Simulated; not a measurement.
# The complex V_S-H in MgS (F-43m) at charge +1

Aim: the structure, spin and electronic states of V_S-H in MgS (F-43m) with charge +1. The model is a cell of 54 host atoms with 1 S taken out and 1 H put in.

Main program and level: unnamed code; plane-wave PAW DFT, r2SCAN; relaxation and single points of a defect supercell at fixed charge in a uniform background.

## Step 1: The starting structure

The cell holds 54 atoms: 27 Mg, 26 S and 1 H. Cell: a = 12.014 Å, b = 12.014 Å, c = 12.014 Å, α = 60.0°, β = 60.0°, γ = 60.0°. It derives from MgS (space group F-43m). Nearest the centre at fractional (0.417, 0.417, 0.417): H54 at 0.75 Å, Mg44 at 2.45 Å, Mg32 at 2.45 Å, Mg28 at 2.45 Å, Mg27 at 2.45 Å, S43 at 4.00 Å, S31 at 4.00 Å, S29 at 4.00 Å. The cell carries charge +1.

The host's dielectric constants go in as inputs: 4.14 for the electrons alone, 6.73 with the ions, computed on the host (DFPT, PBEsol, on the r2SCAN cell), and a cell off the functional's own equilibrium shifts the ionic part.

The cell's shortest repeat is 12.0 Å.

## Step 2: Relaxing the atoms, r2SCAN

Random displacements of about 0.05 Å break the site symmetry at the start, so that the relaxation can reach a distorted minimum if there is one. Forces are taken at one point at (¼, ¼, ¼). The cell holds 1 electron fewer than the neutral one, with a uniform background that keeps it neutral on the whole.

qp1.relax/input.yaml reads:

```yaml
crystal:
  lattice:
    - [0.0, 8.49516063, 8.49516063]
    - [8.49516063, 0.0, 8.49516063]
    - [8.49516063, 8.49516063, 0.0]
  atoms:
    - { symbol: Mg, position: [0.0, 0.0, 0.0] }
    - { symbol: S, position: [0.08333333, 0.08333333, 0.08333333] }
    - { symbol: Mg, position: [0.0, 0.0, 0.33333333] }
    - { symbol: S, position: [0.08333333, 0.08333333, 0.41666667] }
    - { symbol: Mg, position: [0.0, 0.0, 0.66666667] }
    - { symbol: S, position: [0.08333333, 0.08333333, 0.75] }
    - { symbol: Mg, position: [0.0, 0.33333333, 0.0] }
    - { symbol: S, position: [0.08333333, 0.41666667, 0.08333333] }
    - { symbol: Mg, position: [0.0, 0.33333333, 0.33333333] }
    - { symbol: S, position: [0.08333333, 0.41666667, 0.41666667] }
    - { symbol: Mg, position: [0.0, 0.33333333, 0.66666667] }
    - { symbol: S, position: [0.08333333, 0.41666667, 0.75] }
    - { symbol: Mg, position: [0.0, 0.66666667, 0.0] }
    - { symbol: S, position: [0.08333333, 0.75, 0.08333333] }
    - { symbol: Mg, position: [0.0, 0.66666667, 0.33333333] }
    - { symbol: S, position: [0.08333333, 0.75, 0.41666667] }
    - { symbol: Mg, position: [0.0, 0.66666667, 0.66666667] }
    - { symbol: S, position: [0.08333333, 0.75, 0.75] }
    - { symbol: Mg, position: [0.33333333, 0.0, 0.0] }
    - { symbol: S, position: [0.41666667, 0.08333333, 0.08333333] }
    - { symbol: Mg, position: [0.33333333, 0.0, 0.33333333] }
    - { symbol: S, position: [0.41666667, 0.08333333, 0.41666667] }
    - { symbol: Mg, position: [0.33333333, 0.0, 0.66666667] }
    - { symbol: S, position: [0.41666667, 0.08333333, 0.75] }
    - { symbol: Mg, position: [0.33333333, 0.33333333, 0.0] }
    - { symbol: S, position: [0.41666667, 0.41666667, 0.08333333] }
    - { symbol: Mg, position: [0.33333333, 0.33333333, 0.33333333] }
    - { symbol: Mg, position: [0.33333333, 0.33333333, 0.66666667] }
    - { symbol: S, position: [0.41666667, 0.41666667, 0.75] }
    - { symbol: Mg, position: [0.33333333, 0.66666667, 0.0] }
    - { symbol: S, position: [0.41666667, 0.75, 0.08333333] }
    - { symbol: Mg, position: [0.33333333, 0.66666667, 0.33333333] }
    - { symbol: S, position: [0.41666667, 0.75, 0.41666667] }
    - { symbol: Mg, position: [0.33333333, 0.66666667, 0.66666667] }
    - { symbol: S, position: [0.41666667, 0.75, 0.75] }
    - { symbol: Mg, position: [0.66666667, 0.0, 0.0] }
    - { symbol: S, position: [0.75, 0.08333333, 0.08333333] }
    - { symbol: Mg, position: [0.66666667, 0.0, 0.33333333] }
    - { symbol: S, position: [0.75, 0.08333333, 0.41666667] }
    - { symbol: Mg, position: [0.66666667, 0.0, 0.66666667] }
    - { symbol: S, position: [0.75, 0.08333333, 0.75] }
    - { symbol: Mg, position: [0.66666667, 0.33333333, 0.0] }
    - { symbol: S, position: [0.75, 0.41666667, 0.08333333] }
    - { symbol: Mg, position: [0.66666667, 0.33333333, 0.33333333] }
    - { symbol: S, position: [0.75, 0.41666667, 0.41666667] }
    - { symbol: Mg, position: [0.66666667, 0.33333333, 0.66666667] }
    - { symbol: S, position: [0.75, 0.41666667, 0.75] }
    - { symbol: Mg, position: [0.66666667, 0.66666667, 0.0] }
    - { symbol: S, position: [0.75, 0.75, 0.08333333] }
    - { symbol: Mg, position: [0.66666667, 0.66666667, 0.33333333] }
    - { symbol: S, position: [0.75, 0.75, 0.41666667] }
    - { symbol: Mg, position: [0.66666667, 0.66666667, 0.66666667] }
    - { symbol: S, position: [0.75, 0.75, 0.75] }
    - { symbol: H, position: [0.391223, 0.391223, 0.492998] }
  host:
    repeats: [3, 3, 3]
    atoms:
      - { symbol: Mg, position: [0.0, 0.0, 0.0] }
      - { symbol: S, position: [0.25, 0.25, 0.25] }
total_charge: 1
basis:
  ecutwfc: 500
  xc_grid: 2
hamiltonian:
  xc: r2scan
  pseudopotentials: { kind: paw, paw: { folder: soft_1 } }
kpoints:
  mp_grid: { grid: [1, 1, 1], shift: [0.25, 0.25, 0.25] }
scf:
  occupations: { method: fixed }
  max_iter: 100
output:
  forces: true
  charged_corrections:
    epsilon: 4.14
    static_epsilon: 6.73
    defect_position: [0.416667, 0.416667, 0.416667]
relax:
  f_tol: 0.02
  max_steps: 80
  random_displacement: { amplitude: 0.05, seed: 5631 }
checkpoint:
  write: "../qp1.relax.run"
  compress: false
  write_wavefunctions: true
  write_every: 100000
```

Started as:

```
dft run input.yaml --threads 4 --pin off --max-ram 15073MiB --backend cpu --events-out ev --progress --plain --runs-dir out
```

Numbers of over 12 decimals in the logs are rounded to 6 here.

The program printed:

```text
[... repeated set-up lines and file paths are left out, and long positions are rounded to six places ...]
Engine: dft, x86_64-unknown-linux-gnu
Pseudopotentials: kind: paw
Pseudopotential: Mg, paw, valence charge 10, recommended cutoff 500 eV (meta_gga), soft_1/Mg.paw
Pseudopotential: S, paw, valence charge 6, recommended cutoff 500 eV (meta_gga), soft_1/S.paw
Pseudopotential: H, paw, valence charge 1, recommended cutoff 500 eV (meta_gga), soft_1/H.paw
Functional definition: r2SCAN
  parameter k0 = 0.174
  parameter k1 = 0.065
  parameter a1 = 4.9479
  exchange = r2scan_x(k0 = k0, k1 = k1, a1 = a1)
  correlation = r2scan_c
Crystal: 54 atoms, lattice volume = 1226.153 Å³
Basis set: ecut = 500 eV, 30923 PW (Γ), exchange–correlation on 180×180×180 points (8 copies of the dense FFT grid, shifted against one another)
Bands: 267, of which v1, the nominal top of the filled ones, is band 213 counted from 1 (212 counted from 0)
Symmetry: 1 space group operations
k-points: 1
Non-local potential: Mg, projectors of the file, l = 0: 3, l = 1: 2, l = 2: 1
Non-local potential: S, projectors of the file, l = 0: 2, l = 1: 2, l = 2: 1
Non-local potential: H, projectors of the file, l = 0: 2, l = 1: 1
PAW form: soft (Blöchl's): semilocal exchange-correlation on the pseudo side does not see the compensation charge
PAW frozen core: Mg, regenerated for the run's functional (the file was generated under x = pbe(κ = 0.804, μ = 0.219515), c = pbe(β = 0.066725))
PAW frozen core: S, regenerated for the run's functional (the file was generated under x = pbe(κ = 0.804, μ = 0.219515), c = pbe(β = 0.066725))
PAW one-centre angular grid: Mg, 302 points (default); XC on 224 Gauss nodes
PAW one-centre angular grid: S, 302 points (default); XC on 160 Gauss nodes
PAW one-centre angular grid: H, 302 points (default); XC on 160 Gauss nodes
Initial density: superposition of atomic densities (chi_scale 0.1, normalization cell, long waves kept (reshape's long-wave potential 0.15 eV rms))
Initial wavefunctions: pseudopotential atomic-orbital guess
Functional: x = r2scan, c = r2scan; τ floored in thin density (d = 2e-4 eV/Å³)
SCF iter   1: F=—  HF=-75666.624490 eV  |F-HF|=—  |Δ(HF+E_count)|=         —  Δρ=4.43e-2  dr2=2.15e1  dr2_τ=4.01e-1  ethr=3.10e-3  ⟨swp⟩=5.0  Hψ=769  notcnv=0  defer=50
preconditioner: auto → Resta (q_TF=auto, 2.288 Å⁻¹)  ε∞=3.1  [insulator: Δε(μ)=3.750 eV  Ē_g=10.629 eV  n_scr=258 (ndim 8)  ℏωp=15.4 eV  f_vac=0.000  ε∞_Penn≈3.1]
SCF iter   2: F=—  HF=-75665.952274 eV  |F-HF|=—  |Δ(HF+E_count)|=   6.72e-1  Δρ=2.21e-2  dr2=6.11e0  dr2_τ=1.11e-1  ethr=3.10e-3  ⟨swp⟩=3.0  Hψ=501  notcnv=0  defer=51
SCF iter   3: F=—  HF=-75667.804517 eV  |F-HF|=—  |Δ(HF+E_count)|=    1.85e0  Δρ=4.11e-3  dr2=2.79e-1  dr2_τ=4.72e-3  ethr=1.43e-3  ⟨swp⟩=3.0  Hψ=302  notcnv=0  defer=52
SCF iter   4: F=—  HF=-75667.922820 eV  |F-HF|=—  |Δ(HF+E_count)|=   1.18e-1  Δρ=9.49e-4  dr2=9.69e-3  dr2_τ=2.17e-4  ethr=6.56e-5  ⟨swp⟩=3.0  Hψ=391  notcnv=0  defer=52
SCF iter   5: F=—  HF=-75667.929242 eV  |F-HF|=—  |Δ(HF+E_count)|=   6.42e-3  Δρ=1.68e-4  dr2=4.45e-4  dr2_τ=2.19e-5  ethr=2.28e-6  ⟨swp⟩=2.0  Hψ=333  notcnv=0  defer=52
SCF iter   6: F=—  HF=-75667.929496 eV  |F-HF|=—  |Δ(HF+E_count)|=   2.54e-4  Δρ=4.64e-5  dr2=2.72e-5  dr2_τ=1.63e-6  ethr=1.04e-7  ⟨swp⟩=2.0  Hψ=408  notcnv=0  defer=52
SCF iter   7: F=-75667.929503 eV  HF=-75667.929502 eV  |F-HF|=1.02e-6  |Δ(HF+E_count)|=   6.37e-6  Δρ=1.09e-5  dr2=1.70e-6  dr2_τ=6.14e-8  ethr=2.35e-9  ⟨swp⟩=4.0  Hψ=801  notcnv=0
SCF 1 converged in 7 iterations: F = -75667.929503 eV  dr2 = 1.70e-6
  greatest PAW one-centre occupation: 1.000 electrons in one spin orbital (limit 2), on the Mg atom at site 27 (counted from 0), in its partial waves of l = 0
relax step   1: F+E_penalty+E_count = -75667.92950314 eV  Δ(F+E_penalty+E_count) = +0.000e0 eV  max|allowed force component| = 1.494e0 eV/Å  Δτ_max = 0.0000 Å  (7 SCF iters, dr2 threshold 1.00e-5 eV, accepted)
[... the SCF cycles and remarks between the steps are left out from here to the last step ...]
relax step   2: F+E_penalty+E_count = -75668.84465723 eV  Δ(F+E_penalty+E_count) = -9.152e-1 eV  max|allowed force component| = 6.119e-1 eV/Å  Δτ_max = 0.1945 Å  (5 SCF iters, dr2 threshold 1.00e-4 eV, accepted)
relax step   3: F+E_penalty+E_count = -75669.07772957 eV  Δ(F+E_penalty+E_count) = -2.331e-1 eV  max|allowed force component| = 1.874e-1 eV/Å  Δτ_max = 0.1948 Å  (5 SCF iters, dr2 threshold 2.34e-5 eV, accepted)
relax step   4: F+E_penalty+E_count = -75669.10988538 eV  Δ(F+E_penalty+E_count) = -3.216e-2 eV  max|allowed force component| = 9.026e-2 eV/Å  Δτ_max = 0.1567 Å  (5 SCF iters, dr2 threshold 3.29e-6 eV, accepted)
relax step   5: F+E_penalty+E_count = -75669.12713173 eV  Δ(F+E_penalty+E_count) = -1.725e-2 eV  max|allowed force component| = 3.946e-2 eV/Å  Δτ_max = 0.1458 Å  (6 SCF iters, dr2 threshold 7.64e-7 eV, accepted)
relax step   6: F+E_penalty+E_count = -75669.13101808 eV  Δ(F+E_penalty+E_count) = -3.886e-3 eV  max|allowed force component| = 4.036e-2 eV/Å  Δτ_max = 0.0567 Å  (6 SCF iters, accepted)
relax step   7: F+E_penalty+E_count = -75669.14100860 eV  Δ(F+E_penalty+E_count) = -9.991e-3 eV  max|allowed force component| = 5.542e-2 eV/Å  Δτ_max = 0.0895 Å  (7 SCF iters, accepted)
relax step   8: F+E_penalty+E_count = -75669.14173873 eV  Δ(F+E_penalty+E_count) = -7.301e-4 eV  max|allowed force component| = 6.584e-2 eV/Å  Δτ_max = 0.0893 Å  (5 SCF iters, dr2 threshold 3.07e-6 eV, accepted)
relax step   9: F+E_penalty+E_count = -75669.14808702 eV  Δ(F+E_penalty+E_count) = -6.348e-3 eV  max|allowed force component| = 1.541e-2 eV/Å  Δτ_max = 0.0665 Å  (5 SCF iters, dr2 threshold 4.34e-6 eV, accepted)
relax step  10: F+E_penalty+E_count = -75669.14808717 eV  Δ(F+E_penalty+E_count) = -1.503e-7 eV  max|allowed force component| = 1.513e-2 eV/Å  Δτ_max = 0.0000 Å  (3 SCF iters, accepted)
relax step  11: F+E_penalty+E_count = -75669.12609227 eV  Δ(F+E_penalty+E_count) = +2.199e-2 eV  max|allowed force component| = 1.780e-1 eV/Å  Δτ_max = 0.1734 Å  (7 SCF iters, rejected (line search))
relax step  12: F+E_penalty+E_count = -75669.14827264 eV  Δ(F+E_penalty+E_count) = -1.855e-4 eV  max|allowed force component| = 2.229e-2 eV/Å  Δτ_max = 0.0303 Å  (7 SCF iters, accepted)
relax step  13: F+E_penalty+E_count = -75669.14895587 eV  Δ(F+E_penalty+E_count) = -6.832e-4 eV  max|allowed force component| = 7.238e-3 eV/Å  Δτ_max = 0.0339 Å  (5 SCF iters, dr2 threshold 4.79e-7 eV, accepted)
relax step  14: F+E_penalty+E_count = -75669.14895589 eV  Δ(F+E_penalty+E_count) = -2.226e-8 eV  max|allowed force component| = 7.219e-3 eV/Å  Δτ_max = 0.0000 Å  (2 SCF iters, accepted)
SCF iter   1: F=—  HF=-75669.146300 eV  |F-HF|=—  |Δ(HF+E_count)|=         —  Δρ=4.58e-4  dr2=1.48e-3  dr2_τ=3.14e-3  ethr=3.35e-6  ⟨swp⟩=6.0  Hψ=585  notcnv=0  defer=52
SCF iter   2: F=—  HF=-75669.148368 eV  |F-HF|=—  |Δ(HF+E_count)|=   2.07e-3  Δρ=2.50e-4  dr2=4.41e-4  dr2_τ=2.81e-5  ethr=3.48e-7  ⟨swp⟩=2.0  Hψ=499  notcnv=0  defer=52
SCF iter   3: F=—  HF=-75669.148532 eV  |F-HF|=—  |Δ(HF+E_count)|=   1.64e-4  Δρ=2.75e-5  dr2=4.37e-6  dr2_τ=4.81e-7  ethr=1.03e-7  ⟨swp⟩=2.0  Hψ=434  notcnv=0  defer=49
SCF iter   4: F=—  HF=-75669.149076 eV  |F-HF|=—  |Δ(HF+E_count)|=   5.43e-4  Δρ=9.47e-6  dr2=7.69e-7  dr2_τ=2.01e-8  ethr=1.02e-9  ⟨swp⟩=2.0  Hψ=431  notcnv=0  defer=47
SCF iter   5: F=-75669.149077 eV  HF=-75669.149077 eV  |F-HF|=1.77e-8  |Δ(HF+E_count)|=   8.51e-7  Δρ=1.68e-6  dr2=3.98e-8  dr2_τ=2.15e-9  ethr=2.35e-11  ⟨swp⟩=3.0  Hψ=982  notcnv=0
SCF 15 converged in 5 iterations: F = -75669.149077 eV  dr2 = 3.98e-8
relax step  15: F+E_penalty+E_count = -75669.14907654 eV  Δ(F+E_penalty+E_count) = -1.206e-4 eV  max|allowed force component| = 7.564e-3 eV/Å  Δτ_max = 0.0184 Å  (5 SCF iters, accepted)
NSCF: frozen V_eff on 1 k-points
the band table was solved once a step of the walk had ended and its energy, with any forces and stress, was formed, with the checks that follow a solve (1275 applications of the Hamiltonian). They found nothing against the state; [...]
iter 1 solved again at ethr=9.35e-12 eV; its pass at ethr=3.10e-3 eV (dr2=3.98e-8 eV) is discarded
SCF iter   1: F=—  HF=-75669.149077 eV  |F-HF|=—  |Δ(HF+E_count)|=         —  Δρ=1.68e-6  dr2=3.98e-8  dr2_τ=2.15e-9  ethr=9.35e-12  ⟨swp⟩=1.0  Hψ=745  notcnv=0
SCF iter   2: F=-75669.149077 eV  HF=-75669.149077 eV  |F-HF|=7.90e-9  |Δ(HF+E_count)|=   1.45e-8  Δρ=9.89e-7  dr2=1.66e-8  dr2_τ=1.23e-10  ethr=9.35e-12  ⟨swp⟩=3.0  Hψ=697  notcnv=0
SCF 16 converged in 2 iterations: F = -75669.149077 eV  dr2 = 1.66e-8
NSCF: frozen V_eff on 1 k-points
the band table was solved once a step of the walk had ended and its energy, with any forces and stress, was formed, with the checks that follow a solve (896 applications of the Hamiltonian). They found nothing against the state; [...]
SCF converged after 2 iterations
Free energy (F): -75669.149077 eV
Harris-Foulkes:  -75669.149077 eV  (|F-HF|=7.90e-9)
Internal energy: -75669.149077 eV  (E = F + TS)
E sigma→0 (E₀):  -75669.149077 eV
Fermi energy:    2.701380 eV
--- Per-component energies (eV) ---
  E_band       = -10518.909131
  E_kinetic    = 4668.136862
  E_local      = -53841.582494  (includes V_loc(G=0)·N_el)
  E_nonlocal   = 6156.086084
  E_hartree    = 18756.819037
  E_xc         = -2886.783081
  E_vxc        = -3325.563578  (∫ρ·V_xc dr)
  E_paw        = -24277.823038  (= ΣΔE_a)
  E_vpaw       = -1863.480400  (= ΣTr[D̂ρ^β])
  E_aug_tail   = -0.000623  (compensation charges beyond the density's cutoff)
  E_vtau       = 173.856614  (kinetic-family band-sum trace: ∫τ·v_τ [+ j·A + Jᵃ·Aᵃ] dr)
  E_ewald      = -24240.440270
  E_core_change = -3.561552  (= ΣΔE_core)
  E_smearing   = -0.000000  (= −TS)
  E_closure    = 0.000000  (closes the sum)
  E_deformation_potential = 10.281317  (in the stress; not in F)
  Σ components = -75669.149077   (vs F -75669.149077, Δ=0.00e0)
--- Forces (eV/Å), atoms counted from 1 ---
  atom   1  Mg    -0.00001095     0.00170250     0.00093094
  atom   2  S      0.00258673    -0.00214095     0.00397840
  [... 23 atoms left out ...]
  atom  26  S      0.00322203     0.00107386    -0.00174310
  atom  27  Mg     0.00048774    -0.00161908    -0.00030942
  atom  28  Mg     0.00400130    -0.00015967    -0.00273635
  atom  29  S     -0.00380665    -0.00217133     0.00082102
  [... 1 atom left out ...]
  atom  31  S     -0.00620229     0.00033824     0.00075505
  atom  32  Mg     0.00017222     0.00148975    -0.00040100
  [... 6 atoms left out ...]
  atom  39  S     -0.00018640    -0.00007436    -0.00243384
  [... 3 atoms left out ...]
  atom  43  S     -0.00073369    -0.00112674    -0.00114750
  atom  44  Mg    -0.00593888     0.00496951     0.00768586
  [... 9 atoms left out ...]
  atom  54  H      0.00478080    -0.00043278    -0.00123253
  max |Σ_I F_I| component: 9.64e-3 eV/Å
--- Charged-cell corrections in eV (Makov–Payne, q = +1.000 e, ε = 6.730) ---
  F (periodic)     = -75669.149077  (uncorrected; the corrections below are reported, never added to it)
  E_corr1          = +0.288690  (monopole, q²α_M/2εL)
  F Makov-Payne    = -75668.860387  (F + E_corr1; no measured alignment; for a localised charge, not one spread in a band: unchecked)
  no potential alignment in this run, which stands beside a crystal: run the host's input off dft write-host-input, and read the two finished runs by dft place-levels (neither reads a slab, a wire or a sheet, whose cell leaves a vacuum)
--- Band table (eV) ---
  k-point 0: bands = ["-74.4822", "-74.4788", "-74.1979", "-74.1938", [... 259 left out ...] "10.8291", "10.9724", "10.9789", "11.0533"]
--- Relaxed structure (15 steps of the walk, 14 accepted, 0 SCFs on fresh bases) ---
  F+E_penalty+E_count = -75669.14907654 eV   max|allowed force component| = 7.564e-3 eV/Å
  atoms:
    - { symbol: Mg, position: [-0.001038, -0.000235, 0.000821] }
    - { symbol: S, position: [0.082344, 0.083449, 0.084094] }
    [... 23 atoms left out ...]
    - { symbol: S, position: [0.417027, 0.417116, 0.081527] }
    - { symbol: Mg, position: [0.319998, 0.319674, 0.321400] }
    - { symbol: Mg, position: [0.344559, 0.333837, 0.655562] }
    - { symbol: S, position: [0.419055, 0.416739, 0.746637] }
    [... 1 atom left out ...]
    - { symbol: S, position: [0.417019, 0.749753, 0.082893] }
    - { symbol: Mg, position: [0.323451, 0.696276, 0.324861] }
    [... 6 atoms left out ...]
    - { symbol: S, position: [0.744923, 0.085141, 0.420359] }
    [... 3 atoms left out ...]
    - { symbol: S, position: [0.743652, 0.414594, 0.094134] }
    - { symbol: Mg, position: [0.653708, 0.333994, 0.346109] }
    [... 9 atoms left out ...]
    - { symbol: H, position: [0.441473, 0.394755, 0.442783] }
```

The job ended after 6 min (4 threads of Intel Xeon Platinum 8259CL at 2.50GHz (Skylake/Cascade Lake), shared host; peak memory 2.9 GiB).

Step by step:

| step | energy less that of the first step (eV) | largest force component (eV/Å) |
| --- | --- | --- |
| 1 | 0.0000 | 1.4944 |
| 2 | -0.9152 | 0.6119 |
| 3 | -1.1482 | 0.1874 |
| 4 | -1.1804 | 0.0903 |
| 5 | -1.1976 | 0.0395 |
| 6 | -1.2015 | 0.0404 |
| 7 | -1.2115 | 0.0554 |
| 8 | -1.2122 | 0.0658 |
| 9 | -1.2186 | 0.0154 |
| 10 | -1.2186 | 0.0151 |
| 11 | -1.1966 | 0.1780 |
| 12 | -1.2188 | 0.0223 |
| 13 | -1.2195 | 0.0072 |
| 14 | -1.2195 | 0.0072 |
| 15 | -1.2196 | 0.0076 |

Relaxation step 11 was tried and not accepted.

The atoms that moved most (Å, from the sites as typed, ahead of the random displacement, the mean shift of all atoms taken out):

| atom | dx | dy | dz | length |
| --- | --- | --- | --- | --- |
| H54 | -0.395 | -0.002 | 0.456 | 0.603 |
| Mg27 | -0.216 | -0.217 | -0.230 | 0.383 |
| Mg32 | 0.181 | -0.159 | 0.167 | 0.293 |
| Mg44 | 0.116 | -0.004 | -0.105 | 0.157 |
| Mg28 | -0.088 | -0.002 | 0.099 | 0.133 |
| S43 | 0.076 | 0.035 | -0.072 | 0.111 |
| S12 | -0.057 | 0.036 | 0.060 | 0.090 |
| Mg9 | 0.002 | -0.042 | -0.049 | 0.064 |

The largest force component ends at 0.0076 eV/Å, within the tolerance of 0.02 eV/Å. The energy fell by 1.22 eV, counted from the randomly displaced start.

Neighbours of the ideal centre at the end:

```
atom  distance (Å)
 H54         0.435
Mg44         2.327
Mg28         2.345
Mg32         2.743
Mg27         2.834
 S43         3.902
 S12         3.921
 S39         3.963
 S45         3.969
 S24         3.973
 S29         3.979
 S31         4.006
 S33         4.010
 S16         4.014
 S22         4.020
 S26         4.021
```

Neighbours of the added atoms: H54: Mg44 2.10, Mg28 2.10, Mg32 2.98 Å.

[end of part 1 of 2]

[Logs are printed without paths, hosts, clocks, repeated set-up lines and the standing remarks that a program may print on its own settings, such as how far it seeks lower states.]

[Hosts, paths, dates, database ids (printed as entryN), source tags and the programs' standing remarks are cut or masked in the printed files.]

[A defect's name tells the site on which it was built; relaxed atoms can leave that site.]

[For some hosts the program warned that the k-mesh of the response run may be too coarse for force constants and the static dielectric constant; such warnings are not shown here.]
